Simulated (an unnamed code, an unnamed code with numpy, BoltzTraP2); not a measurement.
**What limits the mobility in AgCl (Chlorargyrite)**

Estimate the carrier mobilities of AgCl (Chlorargyrite) from masses, dielectric constants, phonons and deformation potentials. The cell was relaxed beforehand at this level; its volume lies 6.2 % under that of the starting entry.

Method: DFT LDA, scalar-relativistic, plane waves, PAW, in the unnamed code.

Report form: the programs' logs are mostly left out.

The database entry behind the starting cell differs from later determinations by our own check (an axis about 1.4 % short against later determinations), so it need not match the best structure at ambient conditions.

**1. The structure**

The structure is cubic, space group Fm-3m (No. 225). The conventional cell has a = 5.354 Å, b = 5.354 Å, c = 5.354 Å, α = 90.00°, β = 90.00°, γ = 90.00°. Nearest to Ag lie 6 Cl at 2.68 Å. Cl has 6 Ag at 2.68 Å nearest. Farther neighbours and most contacts between anions are not listed.

Coordinates:

```cif
data_structure
_symmetry_space_group_name_H-M 'Fm-3m'
_symmetry_Int_Tables_number 225
_cell_length_a 5.3541
_cell_length_b 5.3541
_cell_length_c 5.3541
_cell_angle_alpha 90.000
_cell_angle_beta 90.000
_cell_angle_gamma 90.000
_cell_volume 153.49
loop_
_atom_site_label
_atom_site_type_symbol
_atom_site_symmetry_multiplicity
_atom_site_Wyckoff_symbol
_atom_site_fract_x
_atom_site_fract_y
_atom_site_fract_z
_atom_site_occupancy
Ag1 Ag 4 a 0.00000 0.00000 0.00000 1
Cl1 Cl 4 b 0.50000 0.00000 0.00000 1
```

**2. Tighter thresholds**

The runs that follow take small differences, which need a base closer to rest than an ordinary relaxation gives.

The input, input.yaml:

```yaml
crystal:
  lattice:
    - [0.0, 2.6770675491, 2.6770675491]
    - [2.6770675491, 0.0, 2.6770675491]
    - [2.6770675491, 2.6770675491, 0.0]
  atoms:
    - { symbol: Ag, position: [0.0, 0.0, 0.0] }
    - { symbol: Cl, position: [0.5, 0.5, 0.5] }
kpoints:
  mp_grid: { grid: [8, 8, 8] }
hamiltonian:
  xc: lda
scf:
  occupations: { method: fixed }
output:
  forces: true
  stress: true
  eigenvalues: true
relax:
  adjacent_minimum: "off"
  f_tol: 0.001
  max_steps: 60
  cell: { stress_tol: 0.01 }
```

Run with:

```
$ dft run input.yaml --threads 2 --pin off --max-ram 5120MiB --backend cpu --events-out ev --progress --plain --runs-dir out
```

The job ended after 1.3 s (2 threads of Arm Neoverse V2, shared host; peak memory 0.29 GiB).

Little changed from the start: no atom moved by 0.005 Å and no cell edge by 0.1 %.

Numbers from this step:

```yaml
free_energy: -8502.9279 eV
pressure: 0.002508 GPa
energy_per_atom: -4251.4639 eV
volume_per_atom: 19.19 Å³
vbm_k: 0, 0, -0.5
cbm_k: 0, 0, 0
gap_on_the_ground_state_mesh: 0.6267 eV
direct_gap_on_the_ground_state_mesh: 3.340 eV
```

**3. Effective masses**

Central differences along 13 directions give the curvature at each extremum. Two step lengths are used, which the caption names.

input.yaml, the sections that differ from step 2:

```yaml
scf:
  occupations: { method: gaussian, width: 0.01 }
  n_extra_bands: 8
output:
  eigenvalues: true
  eigenstates:
    kpoints:
      - [0.0, 0.0, 0.0]
      - [0.0, 0.003408548, 0.003408548]
      - [0.003408548, 0.0, 0.003408548]
      - [0.003408548, 0.003408548, 0.0]
      - [0.002410208, 0.002410208, 0.004820415]
      - [-0.002410208, 0.002410208, 0.0]
      - [0.002410208, 0.004820415, 0.002410208]
      - [-0.002410208, 0.0, 0.002410208]
      [... 98 more points cut here ...]
checkpoint:
  read: start.run
  write: ck
  compress: false
  write_wavefunctions: false
  write_every: 100000
# crystal, kpoints, hamiltonian: as in step 2
# relax: removed
```

Elapsed: 2.2 s, on 2 threads; peak memory 0.28 GiB.

Numbers from this step:

```yaml
gap: 0.6267 eV
least_direct_gap_at_the_extrema: 3.381 eV
```

Principal masses from central differences at 0.008 and 0.03 1/Å; none where several bands meet, where no mass tensor could be fitted or where the gap at the point is too small for a parabola. Band extrema:

```tsv
band	point	k1	k2	k3	valleys in the zone	degeneracy	E - E_VBM (eV)	direct gap there (eV)	m1 (m_e)	m2 (m_e)	m3 (m_e)	DOS mass of one valley (m_e)	conductivity mass (m_e)	non-parabolicity (1/eV)
conduction	Γ	0	0	0	1	1	0.6267	3.381	0.245	0.245	0.245	0.245	0.245	-
valence	L	0	0	-0.5	4	2	0	3.652	-	-	-	-	-	-
```

The refined gap is 0.627 eV, within a few meV of the value on the ground-state mesh.

**4. Deformation potentials**

Levels of different cells share no zero. Differences between bands need none; single edges are taken against the potential at the nuclei and a deep semicore band.

This step: DFT LDA, scalar-relativistic, plane waves, PAW (unnamed code with numpy post-processing).

This step gave:

```yaml
bulk_modulus: 69.5 GPa
conduction_volume_potential: -4.35 eV, from the deepest semicore band
valence_volume_potential: -3.951 eV, from the deepest semicore band
c11: 97.7 GPa
c12: 55.4 GPa
c44: 4.5 GPa
effective_acoustic_potentials: 4.35 eV, electrons, as the scattering model takes them: the volume part, with a shear part where a uniaxial potential or b and d were obtained; below cubic symmetry the r.m.s. over the strain directions that were run, each counted once
volume_deformation_potential_of_the_gap: -0.399 eV, dE_gap/dlnV
pressure_coefficient_of_the_gap: 5.7 meV/GPa
```

Central differences at +-0.005; hydro per unit volume strain; trig: xy = yz = xz; mean over a degenerate set; potential at the nuclei: smooth potential under a Gaussian of 0.2 Å, mean over atoms; neither reference gives absolute potentials. Deformation, by row:

```tsv
strain	band	point	kx (Å⁻¹)	ky (Å⁻¹)	kz (Å⁻¹)	dE/d(strain), from the electrostatic potential at the nuclei (eV)	the same from the deepest semicore band (eV)	lowest branch less the mean (eV)	highest branch less the mean (eV)
hydro	conduction	Γ	0	0	0	-4.495	-4.35	-	-
hydro	valence	L	-0.587	0.587	-0.587	-4.096	-3.951	0	0
zz	conduction	Γ	0	0	0	-4.498	-4.353	-	-
zz	valence	L	-0.587	0.587	-0.587	-4.097	-3.952	-3.568	3.568
trig	conduction	Γ	0	0	0	0.003	0	-	-
trig	valence	L	-0.587	0.587	-0.587	0.915	0.911	-2.523	2.523
trig	valence	L	-0.587	-0.587	-0.587	-2.728	-2.731	0	0
```

One per cent more volume, by uniform scaling, moves the gap of 0.63 eV by -4 meV.

**5. Zone-centre phonons and dielectric response**

Polar scattering is set by the two dielectric constants and the longitudinal optical modes, which linear response at the zone centre gives.

This step: DFT LDA, scalar-relativistic, plane waves, PAW (unnamed code).

input.yaml, the sections that differ from step 3:

```yaml
scf:
  occupations: { method: fixed }
output:
  eigenvalues: true
phonons:
  method: dfpt
  dielectric: true
  rigid_motions: translations
# crystal, kpoints, hamiltonian: as in step 3
# checkpoint: removed
```

Run time: 20 s. Hardware: 2 threads; peak memory 0.46 GiB; 38 s of CPU time.

This step gave:

| Property | Result |
| --- | --- |
| Γ frequencies | 0, 0, 0, 129.9, 129.9, 129.9 cm⁻¹ (negative: imaginary), no LO-TO term |
| point group | m-3m |

ε∞:

```
5.86 0.00 0.00
0.00 5.86 0.00
0.00 0.00 5.86
```

ε₀ (ions relaxed, fixed cell):

```
11.56  0.00  0.00
 0.00 11.56  0.00
 0.00  0.00 11.56
```

Born charge (rows field, columns displacement) (e), principal values of the symmetric part by kind of site:

```tsv
atom	atoms with these values	low	middle	high	mean
Ag1	1	1.41	1.41	1.41	1.41
Cl2	1	-1.41	-1.41	-1.41	-1.41
```

In full for Cl2:

```
-1.41  0.00  0.00
 0.00 -1.41  0.00
 0.00  0.00 -1.41
```

Transverse modes. Infrared lines, with heights relative to the strongest:

```tsv
position (cm⁻¹)	label	IR intensity ((D/A)^2/amu), degenerate modes summed, relative
130	T1u	100
```

No LO-TO term; unit eigenvectors of the mass-weighted matrix. Modes at Γ, with each element's share of the kinetic energy:

```tsv
mode	frequency (cm⁻¹)	symmetry	Ag %	Cl %
1	0.0	T1u	75	25
2	0.0	T1u	75	25
3	0.0	T1u	75	25
4	129.9	T1u	25	75
5	129.9	T1u	25	75
6	129.9	T1u	25	75
```

Displacements in mode 6 (129.9 cm⁻¹), the largest set to 1:
```
Ag1  0.00  0.00 -0.33
Cl2  0.00  0.00  1.00
```

The ions raise the dielectric constant from 5.86 to 11.6, as means over the axes. At Γ itself the modes leave out the LO-TO term; with it the longitudinal polar modes lie above their transverse partners.

**6. Models fed with these numbers**

The masses and dielectric data now enter closed formulas: Feynman's polaron for polar coupling, and, with the potentials and the stiffness, relaxation times for acoustic, polar and impurity scattering.

This step: DFT LDA, scalar-relativistic, plane waves, PAW (unnamed code with numpy post-processing).

This step gave:

- electron hydrogenic level: 24.9 meV, effective-mass donor or acceptor, conductivity mass and static constant
- electron bohr radius: 25 Å
- hole hydrogenic level: 65.6 meV, effective-mass donor or acceptor, conductivity mass and static constant
- hole bohr radius: 9.5 Å
- Fröhlich estimate of the gap shift: -76.4 meV, zero-point, weak-coupling estimate
- Wannier exciton binding: 70.2, 18.1 meV, with eps_inf and with eps_static

Parabolic valleys; elastic rates added, polar scattering with in-scattering (Rode's ladder). Electrons at 300 K, model:

```tsv
n = N_ionised (cm^-3)	mobility (cm²/Vs)	|S| (uV/K)	conductivity (S/cm)	power factor (uW/cm K²)
1.00e15	161	905	0.0258	0.0212
1.00e16	160	707	0.256	0.128
1.00e17	154	514	2.46	0.649
1.00e18	139	328	22.3	2.4
1.00e19	137	155	219	5.29
1.00e20	153	45	2440	4.9
```

Parabolic valleys; elastic rates added, polar scattering with in-scattering (Rode's ladder). Holes at 300 K, model:

```tsv
n = N_ionised (cm^-3)	mobility (cm²/Vs)	|S| (uV/K)	conductivity (S/cm)	power factor (uW/cm K²)
1.00e15	24.9	1297	0.00398	0.00671
1.00e16	24.8	1099	0.0398	0.048
1.00e17	24.5	902	0.392	0.319
1.00e18	23.2	709	3.71	1.87
1.00e19	20.5	519	32.9	8.87
1.00e20	19.9	317	318	32.1
```

Isotropic Froehlich model, one effective LO mode; binding, v, w, mass and radius near 0 K, while the mobility takes v and w at 300 K. Polarons, by row:

```tsv
carrier	Froehlich alpha	alpha hw (meV)	Feynman binding energy (meV)	v	w	model mass v²/w² (band masses)	radius (Å)	Hellwarth mobility at 300 K (cm²/Vs)
electron	1.02	23.1	23.5	3.06	2.81	1.18	65.9	130
hole	2.36	53.3	55.4	3.26	2.61	1.55	18.2	16.7
```

300 K, model. The mobility by carriers; values in cm²/Vs:

```tsv
carriers (cm^-3)	electron, mobility	hole, mobility
1.0e15	161	24.9
1.0e16	160	24.8
1.0e17	154	24.5
1.0e18	139	23.2
1.0e19	137	20.5
1.0e20	153	19.9
```

Models at n = N_ionised = 1e16 cm^-3; no intervalley or optical deformation scattering. Table of electron mobility by temperature; values in cm²/Vs:

```tsv
temperature (K)	Hellwarth polaron	acoustic	polar optical	impurity	total
100	488	47500	1310	17800	1040
150	254	25900	455	28100	418
200	183	16800	269	39300	257
300	130	9160	165	63900	160
400	107	5950	131	91100	127
500	93.5	4260	113	1.2e5	109
700	77.8	2570	93.8	1.8e5	89.2
```

Models at n = N_ionised = 1e16 cm^-3; no intervalley or optical deformation scattering. The hole mobility by temperature; values in cm²/Vs:

```tsv
temperature (K)	Hellwarth polaron	acoustic	polar optical	impurity	total
100	58.1	1780	216	11700	178
150	30.7	967	74.9	19100	67.8
200	22.6	628	44.3	27300	40.9
300	16.7	342	27.1	45600	24.8
400	14.1	222	21.5	65900	19.2
500	12.7	159	18.6	88000	16.2
700	10.9	95.9	15.4	1.4e5	12.7
```

Formulas: α = (e²/4πε₀ħ)(1/ε∞ − 1/ε₀)√(m/2ħω) with the density-of-states mass of one valley; Feynman's variational v and w at temperature (Ōsaka), with Hellwarth's mobility on the conductivity mass; acoustic rate ∝ D² kT g(E)/C; Brooks–Herring impurities; elastic rates added at each energy, and the polar term solved with its in-scattering on Rode's ladder of energies E ± ħω; hydrogenic level 13.6 eV · m/ε₀² on the conductivity mass. The relaxation-time rows were computed again from the same inputs, since a first pass had left out the in-scattering and read low.

The models took:

| Quantity | Value |
| --- | --- |
| masses from | DFT LDA, scalar-relativistic, plane waves, PAW  |
| coupling from | DFT LDA, scalar-relativistic, plane waves, PAW  |
| ε∞ | 5.863  |
| ε static | 11.56  |
| LO energy | 22.62 meV, effective (Hellwarth-Biaggio B) |
| longitudinal modulus | 84.3 GPa |
| potential reference | deepest semicore band  |
| electron DOS mass | 0.245 m_e, one valley and band |
| electron conductivity mass | 0.245 m_e |
| electron valleys or bands | 1  |
| electron deformation potential | 4.35 eV (0.5 at least) |
| hole DOS mass | 1.31 m_e, one valley and band |
| hole conductivity mass | 0.644 m_e |
| hole valleys or bands | 8  |
| hole deformation potential | 3.95 eV (0.5 at least) |

**7. Summary of results**

```yaml
electron_polaron: α = 1.02, binding 23.5 meV, Hellwarth mobility (polar modes) 130 cm²/Vs at 300 K
hole_polaron: α = 2.36, binding 55.4 meV, Hellwarth mobility (polar modes) 16.7 cm²/Vs at 300 K
electron_mobility_model_300_k_1e17_cm_minus3: 154 cm²/Vs
hole_mobility_model_300_k_1e17_cm_minus3: 24.5 cm²/Vs
electron_hydrogenic_level: 24.9 meV, effective-mass donor or acceptor, conductivity mass and static constant
electron_bohr_radius: 25 Å
hole_hydrogenic_level: 65.6 meV, effective-mass donor or acceptor, conductivity mass and static constant
hole_bohr_radius: 9.5 Å
froehlich_estimate_of_the_gap_shift: -76.4 meV, zero-point, weak-coupling estimate
wannier_exciton_binding: 70.2, 18.1 meV, with eps_inf and with eps_static
```

What this shows: The relaxation-time mobilities include in-scattering, computed again from the inputs after a first pass without it. Both carriers couple with intermediate strength, and form large polarons of raised mass. The continuum model cannot tell whether a carrier traps itself on a few atoms, as holes do in many halides and oxides. Two models stand side by side: the polaron model dresses the carrier and counts polar modes alone, while the relaxation-time model keeps the bare mass and adds acoustic and impurity scattering, so their mobilities need not agree. Hellwarth's formula also reads low where kT is well under the phonon energy, by about 3kT/2ħω. For electrons at 300 K and 1e16 cm⁻³ the polar optical scattering limits the model's mobility. For holes at 300 K and 1e16 cm⁻³ the polar optical scattering limits the model's mobility. These are closed-form models on parabolic, isotropic bands, good for trends. They leave out intervalley, optical deformation and piezoelectric scattering, so where polar coupling is weak the mobilities can be several times too high, for holes up to ten times. Semilocal functionals usually give gaps that are too small, and light masses that are too light along with them. Spin–orbit coupling is left out, which can shift and split bands of the heavier elements.

[Launcher and loader lines and one remark on files are left out of these logs.]

[Logs are printed without paths, hosts, clocks, repeated set-up lines and the standing remarks that a program may print on its own settings, such as how far it seeks lower states.]

[Hosts, paths, dates, database ids (printed as entryN), source tags and the programs' standing remarks are cut or masked in the printed files.]
